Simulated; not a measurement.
# Lattice dynamics of NiH (Fm-3m)

Wanted: vibrations and spectra of NiH (Fm-3m); the cell is already relaxed. After the zone centre comes a 4×4×4 q mesh on a 20×20×20 k mesh.

Program: an electronic-structure code. Level of theory: DFT PBEsol, scalar-relativistic, plane waves, PAW; PAW set soft_1. Results are calculated unless marked as measured.

## 1. The starting structure

Symmetry: Fm-3m, No. 225, cubic system. The conventional cell has a = 3.670 Å, b = 3.670 Å, c = 3.670 Å, α = 90.00°, β = 90.00°, γ = 90.00°. Nearest to Ni lie 6 H at 1.83 Å. H has 6 Ni at 1.83 Å nearest. Farther neighbours are not listed.

## 2. Modes at Γ

The cell comes from relaxations at this level that are not shown. The zone centre comes first: it holds the modes that light can see, as far as symmetry allows. No field response is asked, since the mesh shows no gap.

input.yaml reads:

```yaml
crystal:
  lattice:
    - [0.0, 1.834965897, 1.834965897]
    - [1.834965897, 0.0, 1.834965897]
    - [1.834965897, 1.834965897, 0.0]
  atoms:
    - { symbol: Ni, position: [0.0, 0.0, 0.0] }
    - { symbol: H, position: [0.5, 0.5, 0.5] }
kpoints:
  mp_grid: { grid: [20, 20, 20] }
hamiltonian:
  xc: pbesol
  pseudopotentials: { kind: paw, paw: { folder: soft_1 }, xc_functional: pbe }
scf:
  occupations: { method: methfessel_paxton, width: 0.2 }
output:
  eigenvalues: true
phonons:
  method: dfpt
```

On the command line:

```console
dft run input.yaml --threads 4 --pin off --max-ram 10240MiB --backend cpu --events-out ev --progress --plain --runs-dir out
```

Numbers of over 12 decimals in the logs are rounded to 6 here.

The program printed:

```text
Engine: dft, aarch64-unknown-linux-gnu
Pseudopotentials: kind: paw
Pseudopotential: Ni, paw, valence charge 18, recommended cutoff 420 eV (normal), soft_1/Ni.paw
Pseudopotential: H, paw, valence charge 1, recommended cutoff 420 eV (normal), soft_1/H.paw
Functional definition: PBEsol
  exchange = pbesol_x
  correlation = pbesol_c
Crystal: 2 atoms, lattice volume = 12.357 Å³
Basis set: ecut = 420 eV, 259 PW (Γ), exchange–correlation on 36×36×36 points (8 copies of the dense FFT grid, shifted against one another)
Bands: 14, of which v1, the nominal top of the filled ones, is band 10 counted from 1 (9 counted from 0)
Symmetry: 48 space group operations
k-points: 641 of 8000 (irreducible under 8 space group operations, time reversal used)
Non-local potential: Ni, projectors of the file, l = 0: 3, l = 1: 2, l = 2: 3, l = 3: 1
Non-local potential: H, projectors of the file, l = 0: 2, l = 1: 1
PAW form: soft (Blöchl's): semilocal exchange-correlation on the pseudo side does not see the compensation charge
PAW frozen core: Ni, regenerated for the run's functional, and the local potential with it (the file was generated under x = pbe(κ = 0.804, μ = 0.219515), c = pbe(β = 0.066725))
PAW one-centre angular grid: Ni, 590 points (default); XC on 64 Gauss nodes
PAW one-centre angular grid: H, 110 points (default); XC on 64 Gauss nodes
Initial density: superposition of atomic densities (chi_scale 0.1, normalization cell, long waves kept (reshape's long-wave potential 0.00 eV rms))
Initial wavefunctions: pseudopotential atomic-orbital guess
Functional: x = pbesol(κ = 0.804, μ = 0.123457), c = pbesol(β = 0.046)
SCF iter   1: F=—  HF=-5820.895680 eV  |F-HF|=—  |Δ(HF+E_count)|=         —  Δρ=2.40e-2  dr2=4.26e-2  ethr=3.10e-3  ⟨swp⟩=3.3  Hψ=39157  notcnv=0
preconditioner: auto → none  [metal: Δε(μ)=0.039 eV  Ē_g=14.479 eV  σ=0.200 eV  W_gap=0.16  n_scr=0 (ndim 8)  ℏωp=35.0 eV  f_vac=0.000  D(μ)=0.66/eV (n_scr^D=8)]
SCF iter   2: F=—  HF=-5820.865620 eV  |F-HF|=—  |Δ(HF+E_count)|=   3.01e-2  S|Δr|=    0.00e0  Δρ=1.05e-2  dr2=5.95e-3  ethr=2.24e-4  ⟨swp⟩=2.4  Hψ=18874  notcnv=0  defer=41
SCF iter   3: F=—  HF=-5820.861622 eV  |F-HF|=—  |Δ(HF+E_count)|=   4.00e-3  S|Δr|=    0.00e0  Δρ=4.27e-3  dr2=1.37e-3  ethr=3.13e-5  ⟨swp⟩=2.0  Hψ=15035  notcnv=0  defer=41
SCF iter   4: F=—  HF=-5820.861650 eV  |F-HF|=—  |Δ(HF+E_count)|=   2.80e-5  S|Δr|=    0.00e0  Δρ=3.39e-4  dr2=9.99e-6  ethr=7.24e-6  ⟨swp⟩=2.7  Hψ=14150  notcnv=0  defer=41
SCF iter   5: F=—  HF=-5820.861650 eV  |F-HF|=—  |Δ(HF+E_count)|=   3.52e-7  S|Δr|=    0.00e0  Δρ=2.64e-5  dr2=5.93e-8  ethr=5.26e-8  ⟨swp⟩=2.1  Hψ=12092  notcnv=0  defer=41
SCF iter   6: F=—  HF=-5820.861642 eV  |F-HF|=—  |Δ(HF+E_count)|=   7.79e-6  S|Δr|=    0.00e0  Δρ=2.48e-6  dr2=5.17e-10  ethr=3.12e-10  ⟨swp⟩=2.3  Hψ=15064  notcnv=0  defer=41
SCF iter   7: F=-5820.861642 eV  HF=-5820.861642 eV  |F-HF|=0.00e0  |Δ(HF+E_count)|=  4.18e-11  S|Δr|=    0.00e0  Δρ=1.55e-7  dr2=1.07e-12  ethr=1.00e-12  ⟨swp⟩=5.8  Hψ=44606  notcnv=0
SCF 1 converged in 7 iterations: F = -5820.861642 eV  dr2 = 1.07e-12
  greatest PAW one-centre occupation: 1.001 electrons in one spin orbital (limit 2), on the Ni atom at site 0 (counted from 0), in its partial waves of l = 1
DFPT response loops at Γ: preconditioner auto → Kerker (q_TF=auto, 2.931 Å⁻¹) (partly filled bands, converged f_vac=0.000); β = 1.00, the filter's whole step (`scf.mixing.beta` (0.50) is not read by the response loops under this deck's `scf.mixing.preconditioner`; to damp them name `kerker` or `kerker_dos`, under which they read `scf.mixing.beta`, and type it under 1.00, their step now; both keys bind the ground state too); Broyden in place of MSR1
SCF converged after 7 iterations
Stability not checked: this state was not tested for a lower state beside it, because cold or Methfessel-Paxton smearing, or corrected tetrahedra, fill the levels in a way that the test cannot read (fill_not_monotonic; see scf.lower_state_search)
Free energy (F): -5820.861642 eV
Harris-Foulkes:  -5820.861642 eV  (|F-HF|=0.00e0)
Internal energy: -5820.864864 eV  (E = F + TS)
E sigma→0 (E₀):  -5820.862448 eV
Entropy (-TS):   0.003222 eV (1.611 meV/atom)
Fermi energy:    17.208886 eV
--- Per-component energies (eV) ---
  E_band       = -292.112366
  E_kinetic    = 356.275380
  E_local      = -2858.365317  (includes V_loc(G=0)·N_el)
  E_nonlocal   = -113.584539
  E_hartree    = 1541.631860
  E_xc         = -121.863880
  E_vxc        = -158.054000  (∫ρ·V_xc dr)
  E_paw        = -1624.891360  (= ΣΔE_a)
  E_vpaw       = -601.647576  (= ΣTr[D̂ρ^β])
  E_aug_tail   = -0.000110  (compensation charges beyond the density's cutoff)
  E_ewald      = -3000.264187
  E_core_change = 0.197289  (= ΣΔE_core)
  E_smearing   = 0.003222  (= −TS)
  E_closure    = -0.000000  (closes the sum)
  Σ components = -5820.861642   (vs F -5820.861642, Δ=0.00e0)
--- Band table (eV; the first three rows and the last of 641) ---
  k-point 0: bands = [... 6 lower, 15.1016, 15.1016, 15.9746, 15.9746, 32.2990, 38.3470, 38.5015, 38.5015]
  k-point 1: bands = [... 6 lower, 15.1217, 15.1217, 15.9621, 15.9621, 31.8295, 37.7665, 38.4283, 38.4283]
  k-point 2: bands = [... 6 lower, 15.1737, 15.1737, 15.9337, 15.9337, 30.6435, 36.5287, 38.2462, 38.2462]
  k-point 640: bands = [... 6 lower, 14.2270, 15.7351, 16.9565, 20.5062, 22.6027, 22.6027, 25.1129, 40.1064]
--- Phonons (Γ-DFPT): 2 representative perturbations + reference, on 641 of 8000 k-points (Σ response iterations 7) ---
  k mesh reduced under 8 symmetry operations, with k and −k counted as one. Each operation leaves every solved perturbation unchanged. A smaller set is not used because it would not reduce the number of displacements times k-points to solve
  ASR residual: 1.066e-4 → 0.000e0 eV/Å²; symmetrization residual: 1.425e-8 eV/Å²
  ASR residual per site (eV/Å²): 1.07e-4 4.63e-6
  Γ frequencies (cm⁻¹): 0.00 0.00 0.00 593.74 593.74 593.74
  non-analytic LO–TO correction: not included (Born effective charges unavailable; polar crystals: no LO–TO splitting at Γ)
```

Elapsed: 9.8 s, on 4 threads of Arm Neoverse V1, shared host; peak memory 0.6 GiB.

This run has no spin polarisation, although Ni can carry a moment.

Numbers from this step:

- volume per atom: 6.179 Å³
- gap on the k-mesh: 0 eV
- sum-rule residual before enforcement: 1.07e-4 eV/Å²
- point group: m-3m
- highest optical mode at the zone centre (no LO-TO term): 593.7 cm⁻¹
- lowest optical zone-centre mode: 593.7 cm⁻¹

Patterns of degenerate modes are one choice out of their space. The modes at Γ (shares of kinetic energy by element, %):

```tsv
mode	frequency (cm⁻¹)	symmetry	Ni %	H %
1	0.0	acoustic	98	2
2	0.0	acoustic	98	2
3	0.0	acoustic	98	2
4	593.7	T1u	2	98
5	593.7	T1u	2	98
6	593.7	T1u	2	98
```

Displacements in mode 5 (593.7 cm⁻¹), the largest set to 1:
```
Ni1  0.00  0.00 -0.02
H2   0.00  0.00  1.00
```

Before it was imposed, the acoustic sum rule was missed by 1.1e-4 eV/Å². Small misses are needed for a sound result but don't prove that mesh and cutoff are converged. The lowest optical mode is real, 594 cm⁻¹.

## 3. Phonons on a q mesh

Stability and thermal properties need the whole zone. Linear response on a 4×4×4 q mesh gives force constants as far as a supercell of that size would.

Changes to input.yaml since step 2:

```diff
@@ -19 +19,8 @@
   method: dfpt
+  qmesh: [4, 4, 4]
+  temperatures: { t_max: 1000, t_step: 50 }
+  qpath:
+    path:
+      - [[0.0, 0.0, 0.0], [0.5, 0.0, 0.5], [0.625, 0.25, 0.625]]
+      - [[0.375, 0.375, 0.75], [0.0, 0.0, 0.0], [0.5, 0.5, 0.5], [0.5, 0.25, 0.75], [0.5, 0.0, 0.5]]
+    npoints: 10
```

The program printed:

```text
[...]
Crystal: 2 atoms, lattice volume = 12.357 Å³
Basis set: ecut = 420 eV, 259 PW (Γ), exchange–correlation on 36×36×36 points (8 copies of the dense FFT grid, shifted against one another)
Bands: 14, of which v1, the nominal top of the filled ones, is band 10 counted from 1 (9 counted from 0)
Symmetry: 48 space group operations
k-points: 256 of 8000
[...]
SCF iter   1: F=—  HF=-5820.895683 eV  |F-HF|=—  |Δ(HF+E_count)|=         —  Δρ=2.40e-2  dr2=4.26e-2  ethr=3.10e-3  ⟨swp⟩=3.4  Hψ=15705  notcnv=0
[...]
SCF iter   7: F=-5820.861642 eV  HF=-5820.861642 eV  |F-HF|=9.09e-13  |Δ(HF+E_count)|=  4.64e-11  S|Δr|=    0.00e0  Δρ=1.44e-7  dr2=8.96e-13  ethr=1.00e-12  ⟨swp⟩=5.7  Hψ=17980  notcnv=0
SCF 1 converged in 7 iterations: F = -5820.861642 eV  dr2 = 8.96e-13
[...]
phonons: the bands overlap, so this run is a metal and interpolates without the dipole-dipole term. If the crystal is really an insulator or semiconductor, its LO-TO splitting is missing
NSCF: frozen V_eff on 256 k-points
[...]
DFPT response loops at q = (0, 0, 0) (fractional): preconditioner auto → Kerker (q_TF=auto, 2.931 Å⁻¹) (partly filled bands, converged f_vac=0.000); β = 1.00, the filter's whole step (`scf.mixing.beta` (0.50) is not read by the response loops under this deck's `scf.mixing.preconditioner`; to damp them name `kerker` or `kerker_dos`, under which they read `scf.mixing.beta`, and type it under 1.00, their step now; both keys bind the ground state too); Broyden in place of MSR1
[...]
SCF converged after 7 iterations
[...]
Free energy (F): -5820.861642 eV
[...]
Internal energy: -5820.864864 eV  (E = F + TS)
E sigma→0 (E₀):  -5820.862448 eV
Entropy (-TS):   0.003222 eV (1.611 meV/atom)
Fermi energy:    17.208886 eV
[...]
--- Band table (eV; the first three rows and the last of 256) ---
  k-point 0: bands = [... 6 lower, 15.1016, 15.1016, 15.9746, 15.9746, 32.2990, 38.3470, 38.5015, 38.5015]
  k-point 1: bands = [... 6 lower, 15.1217, 15.1217, 15.9621, 15.9621, 31.8295, 37.7665, 38.4283, 38.4283]
  k-point 2: bands = [... 6 lower, 15.1737, 15.1737, 15.9337, 15.9337, 30.6435, 36.5287, 38.2462, 38.2462]
  k-point 255: bands = [... 6 lower, 14.2270, 15.7351, 16.9565, 20.5062, 22.6027, 22.6027, 25.1129, 40.1064]
--- Phonons (Γ-DFPT): 2 representative perturbations + reference (Σ response iterations 7) ---
  ASR residual: 9.985e-5 → 0.000e0 eV/Å²; symmetrization residual: 4.212e-8 eV/Å²
  ASR residual per site (eV/Å²): 9.98e-5 4.69e-6
  Γ frequencies (cm⁻¹): 0.00 0.00 0.00 593.74 593.74 593.74
--- Phonons (arbitrary-q DFPT): 8 irreducible q on the 4×4×4 mesh ---
  q = [0.0000, 0.0000, 0.0000] (star 1, of the zone-centre solve; hermiticity 6.56e-8, symmetrization 1.37e-11): -0.00 -0.00 -0.00 593.74 593.74 593.74
  q = [0.0000, 0.0000, 0.2500] (star 8, 2 solved perturbations on 4200 of 8000 k-point pairs; hermiticity 3.08e-8, symmetrization 3.02e-12): 106.61 106.61 206.34 657.90 657.90 795.39
[...]
q = [0.0000, 0.2500, 0.2500] (star 6, 4 solved perturbations in 6840 linear systems a pass and spin channel, the states on 2210 of 8000 k-point pairs; hermiticity 1.67e-8, symmetrization 2.22e-13): 132.53 132.53 205.79 617.25 617.25 800.08
[...]
sum rule: each row above includes the acoustic sum rule's correction from the zone centre's row sums; it moved no ω² by more than (1.12 cm⁻¹)²
  mesh force constants: q→R imaginary residual 9.72e-19; ASR residual 9.985e-5 → 0.000e0 eV/Å²; symmetrization residual 8.882e-15 eV/Å²
  interpolated dispersion: 62 rows × 6 modes
  density of states and harmonic sums: on the 32×32×32 q-mesh, interpolated from the force constants of a 4×4×4 supercell (no non-analytic term)
  largest difference from the sums on the solved wave vectors: F 1.07e-2 eV, S 1.47e-5 and C_V 4.03e-6 eV/K
  zero-point energy: 0.171916 eV/cell   skipped modes (ω ≤ 0): 3   left out of the sums: 1.53e-5 of the cell's modes: C_V's classical limit lies that fraction below 3 k_B per atom; for a crystal, a wire or a layer, F and S can be off by more, and a phonons.interpolated_qmesh denser along its periods is the remedy for the sampling
```

Elapsed: 5.1 min, on 4 threads; peak memory 3.8 GiB; 19 min of CPU time.

This step gave:

```yaml
sum_rule_residual_before_enforcement: 9.98e-5 eV/Å²
lowest_frequency_on_the_path: 0 cm⁻¹
highest_frequency_on_the_path_or_at_a_solved_wavevector: 975.1 cm⁻¹
mean_frequency: 462.2 cm⁻¹
debye_temperature_second_moment: 1006 K
logarithmic_mean_frequency: 363.4 cm⁻¹
lowest_mode_on_the_q_mesh_acoustic_modes_at_gamma_apart: 106.6 cm⁻¹
zero_point_energy_per_atom: 85.96 meV
heat_capacity_at_300_k: 16.50 J/(mol atoms K)
vibrational_entropy_at_300_k: 16.49 J/(mol atoms K)
edges_of_the_widest_gap_between_branches_on_path_and_mesh: 291, 593.7 cm⁻¹
```

Frequencies (cm⁻¹) solved at each irreducible wavevector; negative means imaginary. Frequencies by wavevector, by row:

```tsv
q in reciprocal lattice units	star	mode 1	mode 2	mode 3	mode 4	mode 5	mode 6
0 0 0	1	0	0	0	593.7	593.7	593.7
0 0 0.25	8	106.6	106.6	206.3	657.9	657.9	795.4
0 0 -0.5	4	148.4	148.4	291	729.3	729.3	975.1
0 0.25 0.25	6	132.5	132.5	205.8	617.2	617.2	800.1
0 0.25 -0.5	24	168.3	189.6	257.1	676.4	722	838.7
0 0.25 -0.25	12	144.4	177.3	251.6	679	709.3	884.6
0 -0.5 -0.5	3	189.2	189.2	252.5	645.9	645.9	786.7
0.25 -0.5 -0.25	6	211.9	222.1	222.1	736.2	736.2	783.9
```

Interpolated from a 4×4×4 q mesh. Phonon branches along the path, in cm⁻¹:

```tsv
point	branch 1	branch 2	branch 3	branch 4	branch 5	branch 6
Γ	0	0	0	594	594	594
halfway	132	132	206	617	617	800
X	189	189	252	646	646	787
halfway	187	202	248	658	692	777
U	180	230	235	684	752	788
jump to K	180	230	235	684	752	788
halfway	119	140	225	643	688	838
Γ	0	0	0	594	594	594
halfway	107	107	206	658	658	795
L	148	148	291	729	729	975
halfway	166	187	267	708	723	886
W	212	222	222	736	736	784
halfway	198	201	245	679	716	771
X	189	189	252	646	646	787
```

The phonon branches as a text plot (rows in cm⁻¹):

```
    955 |                                      ******
    914 |                                     *      *
    874 |                   ****                      **
    833 |                  *    *            *          *
    792 |      *********  *      *          *            ***  ***
    752 |    **         ****               *             *****
    711 |   *          **  *****  **          ************ ****
    670 |  *          *****  *****  *     * **                **
    630 | *  **********         ******   ***                    *
    589 |****                       ******
    548 |
    508 |
    467 |
    427 |
    386 |
    345 |
    305 |                                       ****
    264 |         *******  *****              **    *****     ***
    223 |      ***      *****   *           **          ******
    183 |    **  *********** *** *         *        *****    ****
    142 |   *  **           ***** **      *   ********
    102 |  ****                 *****    * ***
     61 | **                      ****  ***
     20 |**                          ****
         Γ           X  U|K            Γ         L        W     X
```

The phonon density of states has structure finer than the step of the table below, so its rows give means over 50 cm⁻¹, whole bins alone (the curve runs from 5 to 975 cm⁻¹). Peaks (cm⁻¹: height): 185.0: 0.0255, 245.0: 0.0292, 705.0: 0.0271, 815.0: 0.00814.

Tetrahedra on a 32×32×32 mesh, mean over bins of 10 cm-1. Interpolated from a 4×4×4 q mesh. The phonon density of states by wavenumber; means over each step:

```tsv
wavenumber (cm⁻¹)	phonon density of states (1/cm⁻¹/cell)
50	8.7e-4
100	0.00487
150	0.0200
200	0.0172
250	0.0157
300	0.00132
350	0
400	0
450	0
500	0
550	0
600	0.00252
650	0.0119
700	0.0216
750	0.00601
800	0.00665
850	0.00637
900	0.00386
950	0.00115
```

(Part 1 of 2 ends here.)

[Logs are printed without paths, hosts, clocks, repeated set-up lines and the standing remarks that a program may print on its own settings, such as how far it seeks lower states.]

[Hosts, paths, dates, database ids (printed as entryN), source tags and the programs' standing remarks are cut or masked in the printed files.]
